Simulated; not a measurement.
# GaN (F-43m): the host for defect calculations

Aim: the runs on the perfect crystal GaN (F-43m) that a defect calculation needs first.

Calculated with an electronic-structure code; plane-wave PAW DFT, r2SCAN; relaxation of the host's cell and atoms; PAW set soft_1, in the first sound run; inputs show where later runs differ.

## 1. The structure

The structure is cubic, space group F-43m (No. 216). Conventional cell: a = 4.500 Å, b = 4.500 Å, c = 4.500 Å, α = 90.00°, β = 90.00°, γ = 90.00°. Ga has 4 N at 1.95 Å nearest. N has 4 Ga at 1.95 Å nearest. Farther neighbours and most contacts between anions are not listed.

## 2. Host cell relaxation

Lattice and positions are set free, within the symmetry that the program keeps.

The input, cell/input.yaml:

```yaml
crystal:
  lattice:
    - [0.0, 2.25, 2.25]
    - [2.25, 0.0, 2.25]
    - [2.25, 2.25, 0.0]
  atoms:
    - { symbol: Ga, position: [0.0, 0.0, 0.0] }
    - { symbol: "N", position: [0.25, 0.25, 0.25] }
basis:
  ecutwfc: 500
  xc_grid: 2
hamiltonian:
  xc: r2scan
  pseudopotentials: { kind: paw, paw: { folder: soft_1 } }
kpoints:
  mp_grid: { grid: [11, 11, 11] }
scf:
  occupations: { method: fixed }
  max_iter: 100
relax:
  f_tol: 0.005
  max_steps: 60
  cell: {}
output:
  forces: true
  stress: true
checkpoint:
  write: "../cell.run"
  compress: false
  write_wavefunctions: false
  write_every: 100000
```

The run is started by

```
dft run input.yaml --threads 32 --pin off --max-ram 84787MiB --backend cuda --events-out ev --progress --plain --runs-dir out --max-vram 78GiB
```

Numbers of over 12 decimals in the logs are rounded to 6 here.

Output:

```text
[... repeated set-up lines and file paths are left out, and long positions are rounded to six places ...]
Engine: dft, aarch64-unknown-linux-gnu
Pseudopotentials: kind: paw
Pseudopotential: Ga, paw, valence charge 13, recommended cutoff 500 eV (meta_gga), soft_1/Ga.paw
Pseudopotential: N, paw, valence charge 5, recommended cutoff 500 eV (meta_gga), soft_1/N.paw
Functional definition: r2SCAN
  parameter k0 = 0.174
  parameter k1 = 0.065
  parameter a1 = 4.9479
  exchange = r2scan_x(k0 = k0, k1 = k1, a1 = a1)
  correlation = r2scan_c
[...]
Crystal: 2 atoms, lattice volume = 22.781 Å³
Basis set: ecut = 500 eV, 561 PW (Γ), exchange–correlation on 48×48×48 points (8 copies of the dense FFT grid, shifted against one another)
Bands: 13, of which v1, the nominal top of the filled ones, is band 9 counted from 1 (8 counted from 0)
Symmetry: 24 space group operations
Space group: F-43m (ITA 216), of the structure as read, at distance tolerance 2.8e-5 Å
k-points: 56 of 1331 (time reversal used)
Non-local potential: Ga, projectors of the file, l = 0: 2, l = 1: 2, l = 2: 3, l = 3: 1
Non-local potential: N, projectors of the file, l = 0: 2, l = 1: 2, l = 2: 1
PAW form: soft (Blöchl's): semilocal exchange-correlation on the pseudo side does not see the compensation charge
PAW frozen core: Ga, regenerated for the run's functional (the file was generated under x = pbe(κ = 0.804, μ = 0.219515), c = pbe(β = 0.066725))
PAW frozen core: N, regenerated for the run's functional (the file was generated under x = pbe(κ = 0.804, μ = 0.219515), c = pbe(β = 0.066725))
PAW one-centre angular grid: Ga, 590 points (default); XC on 160 Gauss nodes
PAW one-centre angular grid: N, 302 points (default); XC on 160 Gauss nodes
Initial density: superposition of atomic densities (chi_scale 0.1, normalization cell, long waves kept (reshape's long-wave potential 0.00 eV rms))
Initial wavefunctions: pseudopotential atomic-orbital guess
[...]
Functional: x = r2scan, c = r2scan; τ floored in thin density (d = 2e-4 eV/Å³)
SCF iter   1: F=—  HF=-4176.850838 eV  |Δ(HF+E_count)|=         —  Δρ=1.16e-1  dr2=2.45e0  dr2_τ=2.85e-1  Hψ=3283
preconditioner: auto → none  [insulator: Δε(μ)=2.736 eV  Ē_g=20.232 eV  n_scr=8 (ndim 8)  ℏωp=33.0 eV  f_vac=0.000  ε∞_Penn≈3.7]
SCF iter   2: F=—  HF=-4176.406544 eV  |Δ(HF+E_count)|=   4.44e-1  Δρ=5.47e-2  dr2=3.29e-1  dr2_τ=9.39e-2  Hψ=1903
[...]
SCF iter   8: F=-4176.376178 eV  HF=-4176.376178 eV  |Δ(HF+E_count)|=   2.96e-8  Δρ=2.91e-6  dr2=1.42e-9  dr2_τ=2.10e-11  Hψ=2371
SCF 1 converged in 8 iterations: F = -4176.376178 eV  dr2 = 1.42e-9
  greatest PAW one-centre occupation: 0.994 electrons in one spin orbital (limit 2), on the Ga atom at site 0 (counted from 0), in its partial waves of l = 2
relax step   1: F+E_penalty+E_count = -4176.37617796 eV  Δ(F+E_penalty+E_count) = +0.000e0 eV  max|allowed force component| = 1.503e-17 eV/Å  Δτ_max = 0.0000 Å  P = -0.240 GPa  Ω = 22.781 Å³  (8 SCF iters, dr2 threshold 1.00e-7 eV, accepted)
[... the SCF cycles and remarks between the steps are left out from here to the last step ...]
relax step   2: F+E_penalty+E_count = -4176.37620703 eV  Δ(F+E_penalty+E_count) = -2.906e-5 eV  max|allowed force component| = 2.718e-17 eV/Å  Δτ_max = 0.0000 Å  P = -0.091 GPa  Ω = 22.764 Å³  energy of the carried Pulay correction = +1.138e-5 eV  (2 SCF iters, dr2 threshold 1.44e-7 eV, accepted)
relax step   3: F+E_penalty+E_count = -4176.37621717 eV  Δ(F+E_penalty+E_count) = -1.014e-5 eV  max|allowed force component| = 3.527e-17 eV/Å  Δτ_max = 0.0000 Å  P = -0.004 GPa  Ω = 22.754 Å³  energy of the carried Pulay correction = +1.833e-5 eV  (3 SCF iters, dr2 threshold 2.07e-8 eV, accepted)
[...]
iter 1 solved again at ethr=1.13e-8 eV; its pass at ethr=3.10e-3 eV (dr2=2.03e-6 eV) is discarded
SCF iter   1: F=—  HF=-4176.376189 eV  |Δ(HF+E_count)|=         —  Δρ=1.07e-5  dr2=1.35e-8  dr2_τ=3.57e-9  Hψ=5459
[...]
SCF iter   2: F=—  HF=-4176.376189 eV  |Δ(HF+E_count)|=   8.30e-9  Δρ=6.33e-6  dr2=3.30e-9  dr2_τ=3.81e-10  Hψ=1232
SCF iter   3: F=—  HF=-4176.376189 eV  |Δ(HF+E_count)|=   3.88e-9  Δρ=1.80e-6  dr2=8.24e-10  dr2_τ=1.18e-10  Hψ=1236
SCF iter   4: F=-4176.376189 eV  HF=-4176.376189 eV  |Δ(HF+E_count)|=  2.18e-10  Δρ=2.21e-7  dr2=1.02e-11  dr2_τ=1.31e-12  Hψ=4271
SCF 4 converged in 4 iterations: F = -4176.376189 eV  dr2 = 1.02e-11
relax step   4: F+E_penalty+E_count = -4176.37618948 eV  Δ(F+E_penalty+E_count) = +2.769e-5 eV  max|allowed force component| = 1.850e-17 eV/Å  Δτ_max = 0.0000 Å  P = -0.004 GPa  Ω = 22.754 Å³  stress off target by 4.20e-3 GPa  SCF on the basis re-selected at this cell (its energy is not comparable with the rows above)  (4 SCF iters)
basis re-selected at this cell: Δ(F+E_penalty+E_count) = +2.769e-5 eV, ΔP = -0.000 GPa vs the last step (what re-selecting the basis moved, of the pressure what is left beyond the Pulay correction that the steps carried, after the strain that the cell walked [...]
SCF converged after 4 iterations
Free energy (F): -4176.376189 eV
Harris-Foulkes:  -4176.376189 eV  (|F-HF|=9.09e-12)
Internal energy: -4176.376189 eV  (E = F + TS)
E sigma→0 (E₀):  -4176.376189 eV
Fermi energy:    9.449697 eV
--- Per-component energies (eV) ---
  E_band       = -15.183438
  E_kinetic    = 240.485313
  E_local      = -1412.518153  (includes V_loc(G=0)·N_el)
  E_nonlocal   = -53.044822
  E_hartree    = 897.212119
  E_xc         = -115.858196
  E_vxc        = -140.032313  (∫ρ·V_xc dr)
  E_paw        = -2141.426737  (= ΣΔE_a)
  E_vpaw       = -452.136538  (= ΣTr[D̂ρ^β])
  E_aug_tail   = 0.000016  (compensation charges beyond the density's cutoff)
  E_vtau       = 7.638777  (kinetic-family band-sum trace: ∫τ·v_τ [+ j·A + Jᵃ·Aᵃ] dr)
  E_ewald      = -1590.543099
  E_core_change = -0.682630  (= ΣΔE_core)
  E_smearing   = -0.000000  (= −TS)
  E_closure    = -0.000000  (closes the sum)
  Σ components = -4176.376189   (vs F -4176.376189, Δ=0.00e0)
--- Forces (eV/Å), atoms counted from 1 ---
  atom   1  Ga    -0.00000000     0.00000000     0.00000000
  atom   2  N     -0.00000000     0.00000000     0.00000000
  max |Σ_I F_I| component: 1.48e-16 eV/Å
--- Stress (GPa, compression-positive) ---
       -0.004197      -0.000000       0.000000
        0.000000      -0.004197       0.000000
        0.000000       0.000000      -0.004197
  P = ⅓ Tr σ = -0.0042 GPa (-0.042 kbar)
--- Band table (eV; the first three rows and the last of 56) ---
  k-point 0: bands = ["-7.3322", "-4.4326", "-4.4326", "-4.4326", [... 5 left out ...] "11.6181", "20.5163", "20.5163", "20.5163"]
  k-point 1: bands = ["-7.2401", "-4.4206", "-4.4206", "-4.3993", [... 5 left out ...] "12.3576", "20.0885", "20.6613", "20.6613"]
  [... further k-points left out ...]
--- Relaxed structure (3 steps of the walk, 3 accepted, 1 SCFs on fresh bases) ---
  F+E_penalty+E_count = -4176.37618948 eV   max|allowed force component| = 1.850e-17 eV/Å   (the final SCF, on the basis selected at the relaxed cell)
  cell:  # Å, volume = 22.7538 Å³
    - [0, 2.249097, 2.249097]
    - [2.249097, 0, 2.249097]
    - [2.249097, 2.249097, 0]
  atoms:
    - { symbol: Ga, position: [0, 0, 0] }
    - { symbol: N, position: [0.25, 0.25, 0.25] }
```

Elapsed: 2.1 s, on 1 × NVIDIA GB200 with 32 threads of Arm Neoverse V2, shared host; peak memory 0.91 GiB; 7.2 s of CPU time.

Little changed from the start: no atom moved by 0.005 Å and no cell edge by 0.1 %.

Numbers from this step:

* pressure: -0.004197 GPa

## 3. Dielectric tensors of the host

The response to a uniform electric field gives the electronic dielectric tensor.

This step: plane-wave PAW DFPT, PBEsol; dielectric tensors, Born charges and zone-centre modes of the host; PAW set soft_1.

The input, eps/input.yaml:

```yaml
crystal:
  lattice:
    - [0.0, 2.2490969496, 2.2490969496]
    - [2.2490969496, 0.0, 2.2490969496]
    - [2.2490969496, 2.2490969496, 0.0]
  atoms:
    - { symbol: Ga, position: [0.0, 0.0, 0.0] }
    - { symbol: "N", position: [0.25, 0.25, 0.25] }
basis:
  ecutwfc: 420
hamiltonian:
  xc: pbesol
  pseudopotentials: { kind: paw, paw: { folder: soft_1 }, xc_functional: pbe }
kpoints:
  mp_grid: { grid: [9, 9, 9] }
scf:
  occupations: { method: fixed }
  max_iter: 100
phonons:
  method: dfpt
  dielectric: true
  rigid_motions: translations
```

Output:

```text
[...]
device memory: the entry about to start is reckoned to put 1.5 GiB on a device that reports 174.4 GiB free (of which the cap on the GPU budget leaves the run 78.0 GiB)
GPU FFT provider: cuFFT
GPU libraries: cuBLAS 13.8.1, cuFFT 12.4.0, cuSOLVER 12.3.2
GPU matrix products: emulated (plane waves: as basis.precision tells), large ones in fixed point in workspaces of 1.00 GiB
Crystal: 2 atoms, lattice volume = 22.754 Å³
Basis set: ecut = 420 eV, 459 PW (Γ), exchange–correlation on 48×48×48 points (8 copies of the dense FFT grid, shifted against one another)
Bands: 13, of which v1, the nominal top of the filled ones, is band 9 counted from 1 (8 counted from 0)
Symmetry: 24 space group operations
k-points: 125 of 729 (irreducible under 4 space group operations, time reversal used)
[...]
GPU buffer pool allocated for 13824 grid points (all kernels)
GPU transforms: local potential and band sums: pruned to the plane-wave sphere, on 24×24×24
[...]
SCF iter   1: F=—  HF=-4123.408776 eV  |Δ(HF+E_count)|=         —  Δρ=1.04e-1  dr2=2.08e0  Hψ=7531
[...]
SCF iter   8: F=-4122.838173 eV  HF=-4122.838173 eV  |Δ(HF+E_count)|=   3.59e-9  Δρ=5.95e-7  dr2=5.68e-11  Hψ=10511
SCF 1 converged in 8 iterations: F = -4122.838173 eV  dr2 = 5.68e-11
[...]
the response reads at least the filled bands of the reference SCF and the lowest empty band at each k-point, and that SCF's band table does not vouch for those bands. The notice of the band table in this run's record says why
NSCF: frozen V_eff on 1 k-points
[...]
DFPT response loops at Γ: preconditioner auto → none (the input reference at scf.mixing.eps_inf says where Resta's filter doesn't serve); β = 0.50; Broyden in place of MSR1
── the response to a field inside a basis, on 10×10×10 k-points: an SCF that follows is theirs, and a resumed run solves both again ──
Bands: 10, of which v1, the nominal top of the filled ones, is band 9 counted from 1 (8 counted from 0)
k-points: 110 of 1000 (irreducible under 6 space group operations, time reversal used)
[...]
Eigensolver: Dense (110 Hₖ)
SCF iter   1: F=—  HF=-4122.839460 eV  |Δ(HF+E_count)|=         —  Δρ=3.97e-4  dr2=8.67e-6
[...]
SCF iter   4: F=-4122.839461 eV  HF=-4122.839461 eV  |Δ(HF+E_count)|=   9.26e-7  Δρ=1.64e-5  dr2=4.27e-8
SCF 1 converged in 4 iterations: F = -4122.839461 eV  dr2 = 4.27e-8
[...]
WARN: field response: ε∞ stands inside a basis, on 10×10×10 points; [...]
SCF converged after 8 iterations
Free energy (F): -4122.838173 eV
[...]
Internal energy: -4122.838173 eV  (E = F + TS)
E sigma→0 (E₀):  -4122.838173 eV
Fermi energy:    9.587062 eV
[...]
--- Band table (eV; the first three rows and the last of 125) ---
[...]
[... further k-points left out ...]
--- Phonons (Γ-DFPT): 2 representative perturbations + reference, on 125 of 729 k-points (Σ response iterations 11) ---
  k mesh reduced under 4 symmetry operations, with k and −k counted as one. Each operation leaves every solved perturbation unchanged. A smaller set is not considered because the run solves the response to a homogeneous field
  ASR residual: 2.547e-4 → 0.000e0 eV/Å²; symmetrization residual: 4.157e-8 eV/Å²
  ASR residual per site (eV/Å²): 2.55e-4 1.61e-4
  Γ frequencies (cm⁻¹): 0.00 0.00 0.00 536.12 536.12 536.12
  ε∞ (high-frequency dielectric tensor):
        6.002980     0.000000    -0.000000
        0.000000     6.002980     0.000000
       -0.000000     0.000000     6.002980
  ε⁰ (static dielectric tensor: ions relaxed, cell fixed):
       10.559927    -0.000000     0.000000
       -0.000000    10.559927     0.000000
        0.000000     0.000000    10.559927
  ε⁰ − ε∞ (ionic part):
        4.556946    -0.000000     0.000000
       -0.000000     4.556946     0.000000
        0.000000     0.000000     4.556946
  softest optical mode at Γ: 536.12 cm⁻¹; the repairs (sum rule, projections) moved no ω² at Γ by more than (1.77 cm⁻¹)²
  Born effective charges Z* (e; rows j = field, columns β = displacement):
    site 0:
         2.65786   -0.00000    0.00000
        -0.00000    2.65786    0.00000
         0.00000    0.00000    2.65786
    site 1:
        -2.65786    0.00000   -0.00000
         0.00000   -2.65786   -0.00000
        -0.00000   -0.00000   -2.65786
  Z* charge neutrality: 3.398e-5 e pre-enforcement
  solved inside a basis spanned on kpoints, on 10×10×10 k-points, its susceptibility summed on 14×14×14: ε∞ is read to err by 1.8e-2, Z* by 1.4e-2 e (field_mesh: kpoints solves on kpoints); Z* is corrected for what the basis lacks
  optical modes at Γ without the LO–TO term, one row a degenerate level:
      ω (cm⁻¹)  modes    IR ((D/Å)²/amu)
        536.12      3            41.9187
  optical modes at Γ + LO–TO along q̂ = [1.0000, 0.0000, 0.0000]:
      ω (cm⁻¹)  modes    IR ((D/Å)²/amu)
        536.12      2            27.9458
        711.06      1            13.9729
  optical modes at Γ + LO–TO along q̂ = [0.0000, 1.0000, 0.0000]:
      ω (cm⁻¹)  modes    IR ((D/Å)²/amu)
        536.12      2            27.9458
        711.06      1            13.9729
  optical modes at Γ + LO–TO along q̂ = [0.0000, 0.0000, 1.0000]:
      ω (cm⁻¹)  modes    IR ((D/Å)²/amu)
        536.12      2            27.9458
        711.06      1            13.9729
```

Elapsed: 6.5 s, on 1 × NVIDIA GB200 with 32 threads; peak memory 1.3 GiB.

Electronic dielectric tensor:

```
6.00 0.00 0.00
0.00 6.00 0.00
0.00 0.00 6.00
```

Static dielectric tensor:

```
10.56  0.00  0.00
 0.00 10.56  0.00
 0.00  0.00 10.56
```

The electronic dielectric tensor is isotropic, 6.00. The static dielectric tensor is isotropic, 10.56.

## 4. Host on a dense mesh

This step: plane-wave PAW DFT, r2SCAN; single point of the defect-free host, a test of the k-point sampling; PAW set soft_1.

The input, dense/input.yaml:

```yaml
crystal:
  lattice:
    - [0.0, 2.2490969496, 2.2490969496]
    - [2.2490969496, 0.0, 2.2490969496]
    - [2.2490969496, 2.2490969496, 0.0]
  atoms:
    - { symbol: Ga, position: [0.0, 0.0, 0.0] }
    - { symbol: "N", position: [0.25, 0.25, 0.25] }
basis:
  ecutwfc: 500
  xc_grid: 2
hamiltonian:
  xc: r2scan
  pseudopotentials: { kind: paw, paw: { folder: soft_1 } }
kpoints:
  mp_grid: { grid: [11, 11, 11] }
scf:
  occupations: { method: fermi_dirac, width: 0.01 }
  max_iter: 100
  lower_state_search: "off"
checkpoint:
  write: "../dense.run"
  compress: false
  write_wavefunctions: false
  write_every: 100000
```

Output:

```text
[...]
GPU FFT provider: cuFFT
GPU libraries: cuBLAS 13.8.1, cuFFT 12.4.0, cuSOLVER 12.3.2
[...]
Crystal: 2 atoms, lattice volume = 22.754 Å³
Basis set: ecut = 500 eV, 561 PW (Γ), exchange–correlation on 48×48×48 points (8 copies of the dense FFT grid, shifted against one another)
Bands: 13, of which v1, the nominal top of the filled ones, is band 9 counted from 1 (8 counted from 0)
Symmetry: 24 space group operations
[...]
k-points: 56 of 1331 (time reversal used)
[...]
GPU buffer pool allocated for 13824 grid points (all kernels)
[...]
SCF iter   1: F=-4175.490174 eV  HF=-4176.851803 eV  |Δ(HF+E_count)|=         —  Δρ=1.16e-1  dr2=2.46e0  dr2_τ=2.86e-1  Hψ=3915
[...]
SCF iter   8: F=-4176.376189 eV  HF=-4176.376189 eV  |Δ(HF+E_count)|=   3.16e-8  Δρ=2.79e-6  dr2=1.26e-9  dr2_τ=1.79e-11  Hψ=1502
SCF 1 converged in 8 iterations: F = -4176.376189 eV  dr2 = 1.26e-9
[...]
SCF converged after 8 iterations
Free energy (F): -4176.376189 eV
[...]
Internal energy: -4176.376189 eV  (E = F + TS)
E sigma→0 (E₀):  -4176.376189 eV
Fermi energy:    10.539345 eV
[...]
```

The job ended after 2.4 s (1 × NVIDIA GB200 with 32 threads; peak memory 0.98 GiB; 2.3 s of CPU time).

(Part 1 of 2 ends here.)

[Logs are printed without paths, hosts, clocks, repeated set-up lines and the standing remarks that a program may print on its own settings, such as how far it seeks lower states.]

[Hosts, paths, dates, database ids (printed as entryN), source tags and the programs' standing remarks are cut or masked in the printed files.]

[Runs of the host that timed out are not shown.]

[For some hosts the program warned that the k-mesh of the response run may be too coarse for force constants and the static dielectric constant; such warnings are not always shown.]
